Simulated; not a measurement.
# How many bands does the GW gap of As2O3 (layers cut from the bulk crystal) need?, part 2 of 2

Aim: see how the G0W0 gap of As2O3 (layers cut from the bulk crystal) on PBE moves with empty bands and screening cutoff, and what each rung costs.

G0W0 on PBE, plane waves, PAW; PAW set soft_1. Known limits of the many-body steps: not at the basis limit; coarse mesh for a sheet; no spin-orbit coupling.

So far. Step 2 (117 empty bands, screening to 13.5 eV): The gap on the mesh goes from 3.97 eV to 7.31 eV, a correction of +3.34 eV, though a band edge has moved to another state. Step 3 (332 empty bands, screening to 27 eV): Against the run with 2×4×1 mesh, 117 empty bands, screening to 13.5 eV, PAW set soft_1 files, the gap moves by −0.50 eV.

### Step 4. 715 empty bands, screening to 45 eV

The input, input.yaml:

```yaml
crystal:
  lattice:
    - [8.1980617427, 0.0, 0.0]
    - [0.0, 4.6331604154, 0.0]
    - [0.0, 0.0, 27.5]
  atoms:
    - { symbol: As, position: [0.9488585747, 0.2116722287, 0.4605879361] }
    - { symbol: O, position: [0.1648331314, 0.1516713201, 0.4609818507] }
    - { symbol: O, position: [0.8767442571, 0.8543001916, 0.4772318973] }
    - { symbol: As, position: [0.5269212276, 0.6654446522, 0.4830646808] }
    - { symbol: O, position: [0.4713714786, 0.0441316074, 0.4865871323] }
    - { symbol: O, position: [0.3421023774, 0.5441316074, 0.5134128677] }
    - { symbol: As, position: [0.2865526284, 0.1654446522, 0.5169353192] }
    - { symbol: O, position: [0.9367295989, 0.3543001916, 0.5227681027] }
    - { symbol: O, position: [0.6486407246, 0.6516713201, 0.5390181493] }
    - { symbol: As, position: [0.8646152813, 0.7116722287, 0.5394120639] }
  periodic: [true, true, false]
kpoints:
  mp_grid: { grid: [2, 4, 1] }
hamiltonian:
  xc: pbe
  pseudopotentials: { kind: paw, paw: { folder: soft_1 } }
scf:
  occupations: { method: fixed }
  convergence: { dr2_threshold: 1.0e-10 }
gw:
  n_empty_bands: 715
  ecut_chi: 45.0
  qp_bands: [v3, c3]
  qp_kpoints: band_edges
  screening: { model: contour_deformation }
```

Command:

```
$ dft run input.yaml --threads 4 --pin off --max-ram 17510MiB --backend cpu --events-out ev --progress --plain --runs-dir out
```

Numbers of over 12 decimals in the logs are rounded to 6 here.

The log of the run:

```text
[...]
Crystal: 10 atoms, lattice volume = 1044.531 Å³
Basis set: ecut = 420 eV, 20439 PW (Γ)
Bands: 58, of which v1, the nominal top of the filled ones, is band 48 counted from 1 (47 counted from 0)
Symmetry: 2 space group operations
[...]
k-points: 6 of 8 (time reversal used)
[...]
1    47     -6.9515   -23.1797     3.2885   -18.8079  0.7776    -8.0548    -8.0347  root
[...]
5    48     -6.7872   -22.8187     3.1120   -18.6278  0.7807    -7.8854    -7.8660  root
     5    49     -1.9958    -9.1613    -2.8345   -13.5896  0.8244    -0.3662    -0.4020  root
     5    50     -1.9958    -9.1613    -2.8345   -13.5896  0.8244    -0.3662    -0.4020  root
     5    51     -1.6362    -9.4644    -2.7675   -13.9080  0.8202     0.0836     0.0399  root
[key lines of the parts left out:]
SCF converged after 13 iterations
Free energy (F): -22826.297984 eV
Fermi energy:    -6.189345 eV
```

Elapsed: 14 min, on 4 threads of Arm Neoverse V1, shared host; peak memory 13 GiB; 54 min of CPU time.

Numbers from this step:

* bands summed: 763
* plane waves in the screening matrix: 739
* G0W0 gap on the mesh: 6.605 eV
* k of the valence top: 0, 0, 0
* k of the conduction bottom: -0.5, 0, 0
* starting gap on the mesh: 3.971 eV
* least direct G0W0 gap on the computed points: 6.659 eV

Against the run with 2×4×1 mesh, 332 empty bands, screening to 27 eV, PAW set soft_1 files, the gap moves by −0.20 eV.

### Step 5. Changing the k mesh: 2×2×1 mesh, 332 empty bands, screening to 27 eV, PAW set soft_1 files

Only the mesh changes. It samples the long-range screening, which converges on its own terms. Bands and cutoff differ from the step before, so it is read against an earlier run that matches them.

input.yaml: that of step 4 with these lines changed.

```diff
@@ -18,3 +18,3 @@
 kpoints:
-  mp_grid: { grid: [2, 4, 1] }
+  mp_grid: { grid: [2, 2, 1] }
 hamiltonian:
@@ -24,6 +24,5 @@
   occupations: { method: fixed }
-  convergence: { dr2_threshold: 1.0e-10 }
 gw:
-  n_empty_bands: 715
-  ecut_chi: 45.0
+  n_empty_bands: 332
+  ecut_chi: 27.0
   qp_bands: [v3, c3]
```

The log of the run:

```text
[...]
Crystal: 10 atoms, lattice volume = 1044.531 Å³
Basis set: ecut = 420 eV, 20439 PW (Γ)
Bands: 58, of which v1, the nominal top of the filled ones, is band 48 counted from 1 (47 counted from 0)
Symmetry: 2 space group operations
[...]
k-points: 4
[...]
1    47     -6.7928   -22.6333     2.9693   -18.5434  0.7928    -7.9349    -7.9133  root
[...]
3    48     -6.7950   -22.8024     3.0445   -18.6186  0.7922    -7.9568    -7.9343  root
     3    49     -2.0023    -9.1243    -2.7502   -13.5898  0.8269    -0.2416    -0.2870  root
     3    50     -2.0023    -9.1243    -2.7502   -13.5898  0.8269    -0.2416    -0.2870  root
     3    51     -1.6405    -9.4434    -2.6819   -13.9091  0.8246     0.1965     0.1433  root
[key lines of the parts left out:]
SCF converged after 10 iterations
Free energy (F): -22826.336935 eV
Fermi energy:    -6.197691 eV
```

Elapsed: 83 s, on 4 threads; peak memory 4.5 GiB; 5.4 min of CPU time.

Numbers from this step:

| Item | Value |
| --- | --- |
| bands summed | 380 |
| plane waves in the screening matrix | 307 |
| G0W0 gap on the mesh | 6.804 eV |
| k of the valence top | 0, 0, 0 |
| k of the conduction bottom | -0.5, 0, 0 |
| starting gap on the mesh | 3.977 eV |
| least direct G0W0 gap on the computed points | 6.853 eV |

Against the run with 2×4×1 mesh, 332 empty bands, screening to 27 eV, PAW set soft_1 files, the gap moves by −0.006 eV.

### Step 6. Side by side

Times are wall times on 4 threads of Arm Neoverse V1, shared host, good to a factor of about two.

```csv
mesh,files,frequency,bands summed,cutoff (eV),start (eV),G0W0 (eV),time,host memory (GiB)
2×4×1,PAW set soft_1,contour deformation,165,13.5,3.971,7.315,82 s,3.3
2×4×1,PAW set soft_1,contour deformation,380,27,3.971,6.810,3.7 min,7.4
2×4×1,PAW set soft_1,contour deformation,763,45,3.971,6.605,14 min,13
2×2×1,PAW set soft_1,contour deformation,380,27,3.977,6.804,83 s,4.5
```

The parts of the quasiparticle energy at the two band edges (eV; QP = start + Σx + Σc − Vxc):

```csv
run,edge,start,Σx,Σc,Vxc,Z,QP
165 bands,valence top,-6.19,-22.45,2.42,-18.76,0.82,-7.46
165 bands,conduction bottom,-2.19,-8.72,-2.47,-13.23,0.84,-0.15
380 bands,valence top,-6.19,-22.45,2.65,-18.76,0.80,-7.23
380 bands,conduction bottom,-2.19,-8.72,-2.74,-13.23,0.83,-0.42
763 bands,valence top,-6.19,-22.45,2.71,-18.76,0.79,-7.17
763 bands,conduction bottom,-2.19,-8.72,-2.89,-13.23,0.83,-0.57
```

 Where G0W0 reorders the edges (165 bands, 380 bands and 763 bands), the two states listed lie further apart at the start than the starting gap.

### Step 7. Summary of results

```
165 bands, 13.5 eV                  : 7.315 eV
380 bands, 27 eV                    : 6.810 eV
763 bands, 45 eV                    : 6.605 eV
estimated limit in bands and cutoff : 6.40 eV
mesh and start                      : 2×4×1, PBE
```

A line in one over the bands through the two highest rungs gives 6.40 eV, −0.20 eV from the top rung; the pair below gives 6.42 eV, in fair agreement. The rungs stand 0.91 eV (165 bands), 0.41 eV (380 bands) and 0.20 eV (763 bands) from it. From 165 to 763 bands the gap moves by −0.71 eV while the time grows 10-fold. Σc changes by +0.29 eV at the valence top and −0.42 eV at the conduction bottom, so both edges matter. On the 2×2×1 mesh in place of 2×4×1 the gap differs by −0.01 eV, of which +0.01 eV is already in the start. The mesh in the plane is coarse for a sheet; gap and any exciton binding can still move on denser ones. The many-body steps are scalar-relativistic: spin-orbit coupling is not in them.

[Paths, hosts, dates, memory and timing lines, banners, echoed tables and standing remarks are left out of the program output.]

[Logs are printed without paths, hosts, clocks, repeated set-up lines and the standing remarks that a program may print on its own settings, such as how far it seeks lower states.]

[Runs of the session that timed out or met a known fault of the program may be left out.]

[Cells called generated may have been cut or substituted from an entry of the Crystallography Open Database or the Materials Project.]

[Hosts, paths, dates, database ids (printed as entryN), source tags and the programs' standing remarks are cut or masked in the printed files.]
